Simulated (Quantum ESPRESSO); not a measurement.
# Simulated XPS, UPS and emission spectra of HgS, part 14 of 15

What would valence photoemission of HgS look like, and what sets its shape?

Quantum ESPRESSO 7.5; DFT, PBE, plane waves, ultrasoft GBRV pseudopotentials, scalar-relativistic (the session's first sound run).

So far. Step 10 (With LDA: self-consistent run): At this level the gap is 1.30 eV on the k-mesh of the self-consistent run, which can miss the band edges. Step 13 (With LDA: bands): At this level the gap is 1.30 eV on the path.

### Step 16. Another try: levels for the DOS

This step: DFT, PBE, plane waves, ultrasoft GBRV pseudopotentials, scalar-relativistic (Quantum ESPRESSO 7.5).

The levels for the density of states are solved on the fixed potential, without another SCF cycle.

The input, nscf.in:

```
&control
  calculation = 'nscf'
  prefix = 'pes'
  outdir = './tmp'
  pseudo_dir = './pp'
  verbosity = 'high'
/
&system
  ibrav = 0
  nat = 6
  ntyp = 2
  ecutwfc = 40.0
  ecutrho = 200.0
  occupations = 'smearing'
  nbnd = 43
  smearing = 'fd'
  degauss = 0.00147
/
&electrons
  conv_thr = 3.6e-08
  mixing_beta = 0.5
  electron_maxstep = 80
  diago_full_acc = .true.
/
ATOMIC_SPECIES
Hg 200.5920 hg_pbe_v1.uspp.F.UPF
S 32.0600 s_pbe_v1.4.uspp.F.UPF
CELL_PARAMETERS angstrom
 4.145000000 0.000000000 0.000000000
 -2.072500000 3.589675299 0.000000000
 0.000000000 0.000000000 9.496000000
ATOMIC_POSITIONS crystal
Hg 0.280200000 0.280200000 0.000000000
Hg 0.000000000 0.719800000 0.333333333
Hg 0.719800000 0.000000000 0.666666667
S 0.511100000 0.511100000 0.500000000
S 0.000000000 0.488900000 0.833333333
S 0.488900000 0.000000000 0.166666667
K_POINTS automatic
12 12 4 0 0 0
```

The run is started by

```console
OMP_NUM_THREADS=1 mpirun -n 4 pw.x -nk 4 -in nscf.in > nscf.out
```

Output:

```text
[banner, memory and clock lines left out]
Program PWSCF v.7.5 starts

          URL

     Atomic positions and unit cell read from directory:
     ./tmp/pes.save/

     Message from routine setup:
     using ibrav=0 with symmetry is DISCOURAGED, use correct ibrav instead

     G-vector sticks info

     bravais-lattice index     =            0
     lattice parameter (alat)  =       7.8329  a.u.
     unit-cell volume          =     953.4919 (a.u.)^3
     number of atoms/cell      =            6
     number of atomic types    =            2
     number of electrons       =        54.00
     number of Kohn-Sham states=           43
     kinetic-energy cutoff     =      40.0000  Ry
     charge density cutoff     =     200.0000  Ry
     Exchange-correlation=  SLA  PW   PBX  PBC
                           (   1   4   3   4   0   0   0)

     celldm(1)=   7.832915  celldm(2)=   0.000000  celldm(3)=   0.000000
     celldm(4)=   0.000000  celldm(5)=   0.000000  celldm(6)=   0.000000

     crystal axes: (cart. coord. in units of alat)
               a(1) = (   1.000000   0.000000   0.000000 )
               a(2) = (  -0.500000   0.866025   0.000000 )
               a(3) = (   0.000000   0.000000   2.290953 )

     reciprocal axes: (cart. coord. in units 2 pi/alat)
               b(1) = (  1.000000  0.577350 -0.000000 )
               b(2) = (  0.000000  1.154701  0.000000 )
               b(3) = (  0.000000 -0.000000  0.436500 )

     PseudoPot. # 1 for Hg read from file:
     ./pp/hg_pbe_v1.uspp.F.UPF
     Pseudo is Ultrasoft + core correction, Zval = 12.0
     Generated by new atomic code, or converted to UPF format
     Using radial grid of  985 points,  6 beta functions with:
                l(1) =   0
                l(2) =   0
                l(3) =   1
                l(4) =   1
                l(5) =   2
                l(6) =   2
     Q(r) pseudized with  8 coefficients,  rinner =    2.000   2.000   2.000
                                                       2.000   2.000

     PseudoPot. # 2 for S  read from file:
     ./pp/s_pbe_v1.4.uspp.F.UPF
     Pseudo is Ultrasoft + core correction, Zval =  6.0
     Generated by new atomic code, or converted to UPF format
     Using radial grid of  907 points,  6 beta functions with:
                l(1) =   0
                l(2) =   0
                l(3) =   1
                l(4) =   1
                l(5) =   2
                l(6) =   2
     Q(r) pseudized with  8 coefficients,  rinner =    1.300   1.300   1.300
                                                       1.300   1.300

     atomic species   valence    mass     pseudopotential
     Hg               12.00   200.59200     Hg( 1.00)
     S                 6.00    32.06000     S ( 1.00)

      6 Sym. Ops. (no inversion) found ( 4 have fractional translation)

                                    s                        frac. trans.

      isym =  1     identity

 cryst.   s( 1) = (     1          0          0      )
                  (     0          1          0      )
                  (     0          0          1      )

 cart.    s( 1) = (  1.0000000 -0.0000000  0.0000000 )
                  (  0.0000000  1.0000000  0.0000000 )
                  (  0.0000000  0.0000000  1.0000000 )

      isym =  2     180 deg rotation - cart. axis [1,0,0]

 cryst.   s( 2) = (     1          0          0      )    f =( -0.0000000 )
                  (    -1         -1          0      )       (  0.0000000 )
                  (     0          0         -1      )       ( -0.3333333 )

 cart.    s( 2) = (  1.0000000  0.0000000  0.0000000 )    f =( -0.0000000 )
                  (  0.0000000 -1.0000000  0.0000000 )       (  0.0000000 )
                  (  0.0000000  0.0000000 -1.0000000 )       ( -0.7636510 )

      isym =  3     120 deg rotation - cryst. axis [0,0,1]

 cryst.   s( 3) = (     0          1          0      )    f =( -0.0000000 )
                  (    -1         -1          0      )       (  0.0000000 )
                  (     0          0          1      )       (  0.3333333 )

 cart.    s( 3) = ( -0.5000000 -0.8660254  0.0000000 )    f =( -0.0000000 )
                  (  0.8660254 -0.5000000  0.0000000 )       (  0.0000000 )
                  (  0.0000000  0.0000000  1.0000000 )       (  0.7636510 )

      isym =  4     120 deg rotation - cryst. axis [0,0,-1]

 cryst.   s( 4) = (    -1         -1          0      )    f =( -0.0000000 )
                  (     1          0          0      )       (  0.0000000 )
                  (     0          0          1      )       ( -0.3333333 )

 cart.    s( 4) = ( -0.5000000  0.8660254  0.0000000 )    f =( -0.0000000 )
                  ( -0.8660254 -0.5000000  0.0000000 )       (  0.0000000 )
                  (  0.0000000  0.0000000  1.0000000 )       ( -0.7636510 )

      isym =  5     180 deg rotation - cryst. axis [0,1,0]

 cryst.   s( 5) = (    -1         -1          0      )    f =( -0.0000000 )
                  (     0          1          0      )       (  0.0000000 )
                  (     0          0         -1      )       (  0.3333333 )

 cart.    s( 5) = ( -0.5000000 -0.8660254  0.0000000 )    f =( -0.0000000 )
                  ( -0.8660254  0.5000000  0.0000000 )       (  0.0000000 )
                  (  0.0000000  0.0000000 -1.0000000 )       (  0.7636510 )

      isym =  6     180 deg rotation - cryst. axis [1,1,0]

 cryst.   s( 6) = (     0          1          0      )
                  (     1          0          0      )
                  (     0          0         -1      )

 cart.    s( 6) = ( -0.5000000  0.8660254  0.0000000 )
                  (  0.8660254  0.5000000  0.0000000 )
                  (  0.0000000  0.0000000 -1.0000000 )

   Cartesian axes

     site n.     atom                  positions (alat units)
         1        Hg     tau(   1) = (   0.1401000   0.2426603   0.0000000  )
         2        Hg     tau(   2) = (  -0.3599000   0.6233651   0.7636510  )
         3        Hg     tau(   3) = (   0.7198000   0.0000000   1.5273020  )
         4        S      tau(   4) = (   0.2555500   0.4426256   1.1454765  )
         5        S      tau(   5) = (  -0.2444500   0.4233998   1.9091275  )
         6        S      tau(   6) = (   0.4889000   0.0000000   0.3818255  )

   Crystallographic axes

     site n.     atom                  positions (cryst. coord.)
         1        Hg     tau(   1) = (  0.2802000  0.2802000  0.0000000  )
         2        Hg     tau(   2) = ( -0.0000000  0.7198000  0.3333333  )
         3        Hg     tau(   3) = (  0.7198000  0.0000000  0.6666667  )
         4        S      tau(   4) = (  0.5111000  0.5111000  0.5000000  )
[...]
0.0000   0.0000   0.0000

          k = 0.0000 0.0000 0.1091 (  4062 PWs)   bands (ev):

    -5.3936  -4.8199  -3.9873  -0.5816   0.0140   0.1109   0.1563   0.2005
     0.3891   0.4277   0.4342   0.5413   0.6881   0.7109   0.7460   0.8059
     0.8301   0.8713   2.8219   3.5501   5.2540   6.5001   6.5687   6.5717
     7.7459   7.9359   7.9459   9.3134  10.6002  10.6641  12.3000  12.8768
    13.0353  13.5155  14.5015  14.6574  16.1477  16.3581  16.6367  16.6525
    17.0212  17.4694  17.9899

     occupation numbers
     1.0000   1.0000   1.0000   1.0000   1.0000   1.0000   1.0000   1.0000
[...]
0.0000   0.0000   0.0000

          k = 0.0000 0.0000-0.2182 (  4020 PWs)   bands (ev):

[...]
16.4853  17.7304  17.7633

     occupation numbers
[...]
0.0000   0.0000   0.0000

          k = 0.0000 0.0962 0.0000 (  4057 PWs)   bands (ev):

[...]
17.4365  17.8285  18.0615

     occupation numbers
[...]
0.0000   0.0000   0.0000

          k = 0.0000 0.0962 0.1091 (  4050 PWs)   bands (ev):

[...]
17.1455  17.7081  18.0221

     occupation numbers
[...]
0.0000   0.0000   0.0000

          k = 0.0000 0.0962-0.2182 (  4054 PWs)   bands (ev):

[...]
16.8383  17.7649  17.9890

     occupation numbers
[...]
0.0000   0.0000   0.0000

          k = 0.0000 0.1925 0.0000 (  4059 PWs)   bands (ev):

[...]
17.2382  18.1323  18.2616

     occupation numbers
[...]
0.0000   0.0000   0.0000

          k = 0.0000 0.1925 0.1091 (  4066 PWs)   bands (ev):

[...]
17.5831  17.6784  18.0409

     occupation numbers
[...]
0.0000   0.0000   0.0000

          k = 0.0000 0.1925-0.2182 (  4062 PWs)   bands (ev):

[...]
occupation numbers
[...]
k = 0.0000 0.2887 0.0000 (  4068 PWs)   bands (ev):

[...]
occupation numbers
[...]
k = 0.0000 0.2887 0.1091 (  4078 PWs)   bands (ev):

[...]
occupation numbers
[...]
k = 0.0000 0.2887-0.2182 (  4062 PWs)   bands (ev):

[...]
occupation numbers
[...]
k = 0.0000 0.3849 0.0000 (  4054 PWs)   bands (ev):

[...]
occupation numbers
[...]
k = 0.0000 0.3849 0.1091 (  4070 PWs)   bands (ev):

[...]
occupation numbers
[...]
k = 0.0000 0.3849-0.2182 (  4088 PWs)   bands (ev):

[...]
occupation numbers
[...]
k = 0.0000 0.4811 0.0000 (  4054 PWs)   bands (ev):

[...]
occupation numbers
[...]
k = 0.0000 0.4811 0.1091 (  4085 PWs)   bands (ev):

[...]
k = 0.0000 0.4811-0.2182 (  4088 PWs)   bands (ev):

[...]
k = 0.0000-0.5774 0.0000 (  4098 PWs)   bands (ev):

[...]
k = 0.0000-0.5774 0.1091 (  4070 PWs)   bands (ev):

[...]
k = 0.0000-0.5774-0.2182 (  4084 PWs)   bands (ev):

[...]
k = 0.0833 0.1443 0.0000 (  4050 PWs)   bands (ev):

[...]
k = 0.0833 0.1443 0.1091 (  4058 PWs)   bands (ev):

[...]
k = 0.0833 0.1443-0.2182 (  4066 PWs)   bands (ev):

[...]
k = 0.0833 0.2406 0.0000 (  4056 PWs)   bands (ev):

[...]
k = 0.0833 0.2406 0.1091 (  4069 PWs)   bands (ev):

[...]
k = 0.0833 0.2406-0.2182 (  4064 PWs)   bands (ev):

[...]
k = 0.0833 0.3368-0.2182 (  4058 PWs)   bands (ev):

[...]
k = 0.0833 0.4330-0.2182 (  4074 PWs)   bands (ev):

[...]
k = 0.0833 0.5292-0.2182 (  4088 PWs)   bands (ev):

[...]
k = 0.1667 0.2887-0.2182 (  4076 PWs)   bands (ev):

[...]
k = 0.1667 0.3849-0.2182 (  4068 PWs)   bands (ev):

[...]
k = 0.1667 0.4811-0.2182 (  4086 PWs)   bands (ev):

[...]
k = 0.1667 0.5774 0.0000 (  4102 PWs)   bands (ev):

[...]
k = 0.1667 0.5774 0.1091 (  4090 PWs)   bands (ev):

[...]
k = 0.1667 0.5774-0.2182 (  4098 PWs)   bands (ev):

[...]
k = 0.2500 0.4330 0.0000 (  4080 PWs)   bands (ev):

[...]
k = 0.2500 0.4330 0.1091 (  4084 PWs)   bands (ev):

[...]
k = 0.2500 0.4330-0.2182 (  4074 PWs)   bands (ev):

[...]
k = 0.2500 0.5292 0.0000 (  4084 PWs)   bands (ev):

[...]
k = 0.2500 0.5292 0.1091 (  4089 PWs)   bands (ev):

[...]
k = 0.2500 0.5292-0.2182 (  4090 PWs)   bands (ev):

[...]
k = 0.3333 0.5774 0.0000 (  4122 PWs)   bands (ev):

[...]
k = 0.3333 0.5774 0.1091 (  4089 PWs)   bands (ev):

[...]
k = 0.3333 0.5774-0.2182 (  4080 PWs)   bands (ev):

[...]
k = 0.0000 0.0962-0.1091 (  4050 PWs)   bands (ev):

[...]
k = 0.0000 0.1925-0.1091 (  4066 PWs)   bands (ev):

[...]
k = 0.0000 0.2887-0.1091 (  4078 PWs)   bands (ev):

[...]
k = 0.0000 0.3849-0.1091 (  4070 PWs)   bands (ev):

[...]
k = 0.0000 0.4811-0.1091 (  4085 PWs)   bands (ev):

[...]
occupation numbers
[...]
k =-0.0833 0.2406-0.1091 (  4069 PWs)   bands (ev):

[...]
occupation numbers
[...]
k =-0.0833 0.3368-0.1091 (  4079 PWs)   bands (ev):

[...]
occupation numbers
[...]
k =-0.0833 0.4330-0.1091 (  4067 PWs)   bands (ev):

[...]
occupation numbers
[...]
k =-0.0833 0.5292-0.1091 (  4077 PWs)   bands (ev):

[...]
18.4236  18.9917  19.7673

     occupation numbers
[...]
0.0000   0.0000   0.0000

          k =-0.1667 0.3849-0.1091 (  4071 PWs)   bands (ev):

[...]
18.0519  18.5709  19.3001

     occupation numbers
[...]
0.0000   0.0000   0.0000

          k =-0.1667 0.4811-0.1091 (  4081 PWs)   bands (ev):

[...]
18.3014  18.8179  19.5582

     occupation numbers
[...]
0.0000   0.0000   0.0000

          k =-0.2500 0.5292-0.1091 (  4089 PWs)   bands (ev):

[...]
0.9897   1.4687   2.9771   3.2283   3.4987   4.6887   5.0009   5.6454
     6.0207   6.4982   7.1640   9.9790  10.2920  10.9782  12.2357  12.6334
    13.2574  13.6030  14.3865  14.8585  15.7804  16.3207  17.6583  18.0009
    18.4730  19.0637  19.4516

     occupation numbers
     1.0000   1.0000   1.0000   1.0000   1.0000   1.0000   1.0000   1.0000
     1.0000   1.0000   1.0000   1.0000   1.0000   1.0000   1.0000   1.0000
     1.0000   1.0000   1.0000   1.0000   1.0000   1.0000   1.0000   1.0000
     1.0000   1.0000   1.0000   0.0000   0.0000   0.0000   0.0000   0.0000
     0.0000   0.0000   0.0000   0.0000   0.0000   0.0000   0.0000   0.0000
     0.0000   0.0000   0.0000

     the Fermi energy is     8.4832 ev
     (compare with:     8.5201 eV, computed in scf)

     XML data file, pseudopotentials, collected wavefunctions

                                        0.00s GPU  (    1195 calls)
```

It took 51 s on 4 MPI ranks of Arm Neoverse V2, shared host; 3.4 min of CPU time.

The run finished; it serves as a test, and its numbers are not taken as the result.

(Part 14 of 15 ends here.)

[Logs are printed without paths, hosts, clocks, repeated set-up lines and the standing remarks that a program may print on its own settings, such as how far it seeks lower states.]

[Hosts, paths, dates, database ids (printed as entryN), source tags and the programs' standing remarks are cut or masked in the printed files.]

[Maps of the electrostatic potential energy from the unnamed code leave out the sawtooth potential of an applied field or a dipole correction, so their vacuum need not be flat; work functions include it.]

[Peak lists hold at most the 14 tallest peaks of each spectrum; further lines can be left out.]
